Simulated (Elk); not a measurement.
## Cost against accuracy in the optics of KF (Carobbiite)

Settings are changed, step by step, from a base run on KF (Carobbiite).

Program: Elk 11.2.3 (patched build). Level of theory: DFT, PBE, all-electron APW+lo, Dirac cores, scalar-relativistic bands, independent-particle optical response without local fields. Results are calculated unless marked as measured.

## 1. The structure

The structure is cubic, space group Fm-3m (No. 225). Conventional cell: a = 5.344 Å, b = 5.344 Å, c = 5.344 Å, α = 90.00°, β = 90.00°, γ = 90.00°. Nearest to K lie 6 F at 2.67 Å. F has 6 K at 2.67 Å nearest. Farther neighbours and most contacts between anions are not listed.

## 2. Ground state

The self-consistent density comes first; it also tells whether there is a gap, which decides the occupations and the need for a Drude term.

This step: DFT, PBE, all-electron APW+lo, Dirac cores, scalar-relativistic bands, ground state (Elk 11.2.3 (patched build)).

The input, elk.in:

```
tasks
  0
  120

xctype
  20

nempty
  14

lorbcnd
  .true.

rgkmax
  7.0

swidth
  0.0018375

maxscl
  100

epsengy
  1e-05

sppath
  './'

avec
  0.000000000000 5.049064746081 5.049064746081
  5.049064746081 0.000000000000 5.049064746081
  5.049064746081 5.049064746081 0.000000000000

atoms
  2
  'K.in'
  1
  0.000000000000 0.000000000000 0.000000000000   0.000 0.000 0.000
  'F.in'
  1
  0.500000000000 0.500000000000 0.500000000000   0.000 0.000 0.000

ngridk
  11 11 11
```

Launch:

```sh
OMP_NUM_THREADS=4 elk
```

Numbers of over 12 decimals in the logs are rounded to 6 here.

Log:

```text
┌─────────────────────────┐
│ Elk code version 11.2.3 │
└─────────────────────────┘

All units are atomic (Hartree, Bohr, etc.)

┌─────────────────────────────────────────────────┐
│ Ground-state run starting from atomic densities │
└─────────────────────────────────────────────────┘

Lattice vectors :
   0.000000000       5.049064746       5.049064746
   5.049064746       0.000000000       5.049064746
   5.049064746       5.049064746       0.000000000

Reciprocal lattice vectors :
 -0.6222127882      0.6222127882      0.6222127882
[...]
Charges :
 core                        :    12.00000000
 valence                     :    16.00000000
 interstitial                :    1.376528970
 muffin-tins (core leakage)
  species : 1 (K)
   atom 1                    :    17.62315579     ( -0.1015139652E-06)
  species : 2 (F)
   atom 1                    :    9.000315241     ( -0.2954230540E-06)
 total in muffin-tins        :    26.62347103
 total calculated charge     :    28.00002364
 total charge                :    28.00000000
 error                       :   0.2363802158E-04

┌──────────────────────────────┐
│ Self-consistent loop stopped │
└──────────────────────────────┘

Wrote STATE.OUT
[key lines of the parts left out:]
total energy                :     -702.13304676554
```

Run time: 6.8 s. Hardware: 4 threads of Arm Neoverse V2, shared host; peak memory 0.09 GiB.

Numbers from this step:

```
total energy           : -702.1 Ha
Fermi energy           : -0.3421 eV
DOS at the Fermi level : 2.00e-9 states/eV/cell
gap on the k-mesh      : 6.212 eV
direct gap on the mesh : 6.212 eV
```

There is a gap, 6.21 eV on this mesh (points off the mesh can give less), so no carriers' term is needed.

## 3. Independent particles

The spectrum is a sum over vertical transitions between filled and empty bands at the fixed density, so many empty bands are needed.

This step: DFT, PBE, all-electron APW+lo, Dirac cores, scalar-relativistic bands, independent-particle optical response without local fields (Elk 11.2.3 (patched build)).

elk.in, as its differences from that of step 2:

```diff
@@ -1,4 +1,6 @@
 tasks
-  0
-  120
+  121
+
+optcomp
+  1 1
 
@@ -17,9 +19,7 @@
 swidth
-  0.0018375
+  0.0036749
 
-maxscl
-  100
-
-epsengy
-  1e-05
+wplot
+  400 100 0
+  0.0 0.80849
```

Launch:

```sh
OMP_NUM_THREADS=4 elk
```

Log:

```text
┌─────────────────────────────────┐
│ Elk code version 11.2.3 started │
└─────────────────────────────────┘

Info(readinput): the functional depends on the density's gradient
 muffin-tin radial points multiplied by    2.00000
 (not where nrmtscf is given)

┌────────────────────┐
│ Current task : 121 │
└────────────────────┘

Info(dielectric):
 dielectric tensor written to EPSILON_ij.OUT
 optical conductivity written to SIGMA_ij.OUT
 for components
  i = 1, j = 1

┌──────────────────┐
│ Elk code stopped │
└──────────────────┘
```

Run time: 1.4 s. Hardware: 4 threads; peak memory 0.04 GiB; 5.4 s of CPU time.

Read-outs, printed or worked out from the files:

```
electronic dielectric constant ε∞, mean over x, y and z (by symmetry where fewer were run) : 1.994
main peak of Im epsilon, first axis                                                        : 21.57 eV
```

The Im ε, E ∥ x has structure finer than the step of the table below, so its rows give means over 0.5 eV, whole bins alone (the curve runs from 0 to 21.9 eV). Peaks (eV: height): 10.56: 1.90, 12.10: 1.24, 14.03: 1.19, 15.46: 1.01, 16.12: 0.944, 18.92: 2.56, 21.56: 3.01.

Values under the direct gap are tails of Lorentzian lines. The Im ε, E ∥ x by photon energy; means over each step:

```tsv
photon energy (eV)	Im ε, E ∥ x
0.5	6.1e-4
1.0	0.00123
1.5	0.00190
2.0	0.00264
2.5	0.00347
3.0	0.00447
3.5	0.00570
4.0	0.00730
4.5	0.00956
5.0	0.0131
5.5	0.0201
6.0	0.0527
6.5	0.243
7.0	0.424
7.5	0.470
8.0	0.550
8.5	0.836
9.0	1.07
9.5	1.29
10.0	1.48
10.5	1.59
11.0	0.705
11.5	0.727
12.0	1.16
12.5	0.796
13.0	0.702
13.5	0.840
14.0	0.977
14.5	0.684
15.0	0.728
15.5	0.799
16.0	0.740
16.5	0.604
17.0	0.505
17.5	0.519
18.0	0.894
18.5	1.86
19.0	2.28
19.5	1.95
20.0	1.12
20.5	0.789
21.0	1.40
21.5	2.61
```

## 4. RPA with local fields

The induced potential is part of this response.

This step: DFT, PBE, all-electron APW+lo, Dirac cores, scalar-relativistic bands, RPA, optical limit (Elk 11.2.3 (patched build)).

elk.in, as its differences from that of step 3:

```diff
@@ -1,3 +1,9 @@
 tasks
-  121
+  320
+
+fxctype
+  1
+
+gmaxrf
+  2.2
```

Launch:

```sh
OMP_NUM_THREADS=4 elk
```

Log:

```text
┌─────────────────────────────────┐
│ Elk code version 11.2.3 started │
└─────────────────────────────────┘

Info(readinput): the functional depends on the density's gradient
 muffin-tin radial points multiplied by    2.00000
 (not where nrmtscf is given)

┌────────────────────┐
│ Current task : 320 │
└────────────────────┘

Info(tddftlr):
 Dielectric tensor written to EPSILON_TDDFT_ij.OUT
 Inverse written to EPSINV_TDDFT_ij.OUT
 Macroscopic part written to EPSM_TDDFT_ij.OUT
 for components
  i = 1, j = 1

 Faraday angle parameters Δδ and Δβ written to FARADAY.OUT
 MOKE Kerr angle written to KERR_TDDFT.OUT
 Magnetic linear dichroism (MLD) spectrum written to MLD.OUT

 Note that the q-vector is zero and therefore the head of the
 tensor is a 3 × 3 matrix and the wings are 3 × ngrf matrices

┌──────────────────┐
│ Elk code stopped │
└──────────────────┘
```

It took 3.7 min on 4 threads; peak memory 0.12 GiB.

Read-outs, printed or worked out from the files:

* electronic dielectric constant ε∞, mean over x, y and z (by symmetry where fewer were run): 1.846
* main peak of Im epsilon, first axis: 10.59 eV

The runs together. Im ε against photon energy; read off at these points:

```tsv
photon energy (eV)	base run	RPA with local fields
0.00	0	-
0.50	6.1e-4	5.3e-4
1.00	0.00123	0.00107
1.50	0.00190	0.00165
2.00	0.00263	0.00229
2.50	0.00347	0.00302
3.00	0.00446	0.00389
3.50	0.00568	0.00497
4.00	0.00728	0.00639
4.50	0.00951	0.00838
5.00	0.0130	0.0115
5.50	0.0196	0.0176
6.00	0.0433	0.0393
6.50	0.360	0.334
7.00	0.513	0.468
7.50	0.439	0.395
8.00	0.637	0.591
8.50	0.935	0.812
9.00	1.21	1.04
9.50	1.33	1.14
10.00	1.51	1.29
10.50	1.78	1.61
10.56	1.90	1.81
10.62	1.77	1.81
11.00	0.564	0.566
11.50	0.692	0.597
12.00	1.16	1.06
12.10	1.24	1.18
12.50	0.736	0.817
13.00	0.678	0.595
13.50	0.927	0.817
14.00	1.15	0.978
14.50	0.575	0.538
15.00	0.761	0.710
15.50	0.979	1.04
16.00	0.774	0.754
16.50	0.499	0.524
17.00	0.483	0.468
17.50	0.455	0.395
18.00	0.910	0.464
18.50	1.88	0.842
18.92	2.56	1.19
19.00	2.41	1.25
19.50	2.10	1.10
20.00	1.05	0.782
20.50	0.778	0.405
21.00	1.18	0.333
21.50	2.89	0.455
21.56	3.01	0.522
```

ε∞ goes from 1.99 to 1.85, at 28 times the base run's time with the bands' step included (this step alone took 3.7 min, against 1.4 s).

## 5. ALDA kernel

ALDA on top of RPA lets exchange and correlation respond too.

This step: DFT, PBE, all-electron APW+lo, Dirac cores, scalar-relativistic bands, linear-response TDDFT with the ALDA kernel, optical limit (Elk 11.2.3 (patched build)).

elk.in, as its differences from that of step 4:

```diff
@@ -4,3 +4,3 @@
 fxctype
-  1
+  3
```

Launch:

```sh
OMP_NUM_THREADS=4 elk
```

Log:

```text
┌─────────────────────────────────┐
│ Elk code version 11.2.3 started │
└─────────────────────────────────┘

Info(readinput): the functional depends on the density's gradient
 muffin-tin radial points multiplied by    2.00000
 (not where nrmtscf is given)

┌────────────────────┐
│ Current task : 320 │
└────────────────────┘

Info(tddftlr):
 Dielectric tensor written to EPSILON_TDDFT_ij.OUT
 Inverse written to EPSINV_TDDFT_ij.OUT
 Macroscopic part written to EPSM_TDDFT_ij.OUT
 for components
  i = 1, j = 1

 Faraday angle parameters Δδ and Δβ written to FARADAY.OUT
 MOKE Kerr angle written to KERR_TDDFT.OUT
 Magnetic linear dichroism (MLD) spectrum written to MLD.OUT

 Note that the q-vector is zero and therefore the head of the
 tensor is a 3 × 3 matrix and the wings are 3 × ngrf matrices

┌──────────────────┐
│ Elk code stopped │
└──────────────────┘
```

Run time: 3.9 min. Hardware: 4 threads; peak memory 0.12 GiB.

Read-outs, printed or worked out from the files:

| Quantity | Value |
| --- | --- |
| electronic dielectric constant ε∞, mean over x, y and z (by symmetry where fewer were run) | 1.914 |
| main peak of Im epsilon, first axis | 10.54 eV |

The Im ε has structure finer than the step of the table below, so its rows give means over 0.5 eV, whole bins alone (the curve runs from 0.0550 to 21.9 eV). Peaks (eV: height): RPA with local fields 10.62: 1.83, 12.10: 1.18, 13.48: 0.819, 14.03: 1.03, 15.46: 1.04, 16.12: 0.956, 19.03: 1.26; ALDA kernel 9.63: 1.54, 10.07: 1.76, 10.56: 1.80, 12.05: 1.08, 14.03: 1.08, 15.46: 1.02, 18.98: 1.44.

The runs together. Im ε against photon energy; means over each step:

```tsv
photon energy (eV)	RPA with local fields	ALDA kernel
0.5	5.3e-4	6.0e-4
1.0	0.00107	0.00122
1.5	0.00165	0.00189
2.0	0.00229	0.00263
2.5	0.00303	0.00348
3.0	0.00390	0.00450
3.5	0.00499	0.00578
4.0	0.00641	0.00747
4.5	0.00843	0.00989
5.0	0.0116	0.0138
5.5	0.0180	0.0216
6.0	0.0480	0.0589
6.5	0.224	0.278
7.0	0.389	0.489
7.5	0.427	0.543
8.0	0.498	0.631
8.5	0.728	0.932
9.0	0.924	1.15
9.5	1.12	1.35
10.0	1.31	1.51
10.5	1.53	1.52
11.0	0.714	0.641
11.5	0.635	0.728
12.0	1.08	1.03
12.5	0.836	0.642
13.0	0.625	0.630
13.5	0.739	0.778
14.0	0.859	0.895
14.5	0.642	0.632
15.0	0.673	0.667
15.5	0.819	0.800
16.0	0.738	0.742
16.5	0.632	0.640
17.0	0.486	0.529
17.5	0.438	0.502
18.0	0.480	0.594
18.5	0.818	1.02
19.0	1.14	1.30
19.5	1.05	1.15
20.0	0.785	0.749
20.5	0.414	0.429
21.0	0.364	0.402
21.5	0.483	0.610
```

Against “RPA with local fields”: ε∞ goes from 1.85 to 1.91 and the main peak goes from 10.6 to 10.5 eV, at about the same cost with the bands' step included (this step alone took 3.9 min, against 3.7 min).

## 6. Cost and result

Times include the step that made the bands; memory is that of the last step alone.

Times are for 4 threads of Arm Neoverse V2, shared host. The runs compared:

```tsv
no.	run	electronic dielectric constant ε∞, mean over x, y and z (by symmetry where fewer were run)	time	memory (GiB)
1	independent particles	1.994	8.2 s	0.04
2	RPA with local fields	1.846	3.8 min	0.12
3	ALDA kernel	1.914	4.1 min	0.12
```

## 7. Outcome

| Quantity | Value |
| --- | --- |
| electronic dielectric constant ε∞, mean over x, y and z (by symmetry where fewer were run) (independent particles) | 1.99 |
| main peak of Im epsilon, first axis | 21.6 eV |

**Reading.** ε∞ moves most in “RPA with local fields” (-7 %) and “ALDA kernel, local fields included” (-4 %). On the mesh the gap is 6.21 eV and the least direct gap 6.21 eV. Across the runs of step 6 the electronic dielectric constant ε∞, mean over x, y and z (by symmetry where fewer were run) runs from 1.85 (RPA with local fields) to 1.99 (independent particles), while the wall time spans a factor of 30. In the base spectrum excitons and phonon-assisted transitions are missing, and so are local fields; PBE gaps are as a rule too small, which pulls the onset down and ε∞ up. The sum runs over mesh points, so small or evenly spaced maxima can still be ripples of the mesh.

[Machine, clock and banner lines and Python warnings are left out of the logs.]

[Logs are printed without paths, hosts, clocks, repeated set-up lines and the standing remarks that a program may print on its own settings, such as how far it seeks lower states.]

[Hosts, paths, dates, database ids (printed as entryN), source tags and the programs' standing remarks are cut or masked in the printed files.]
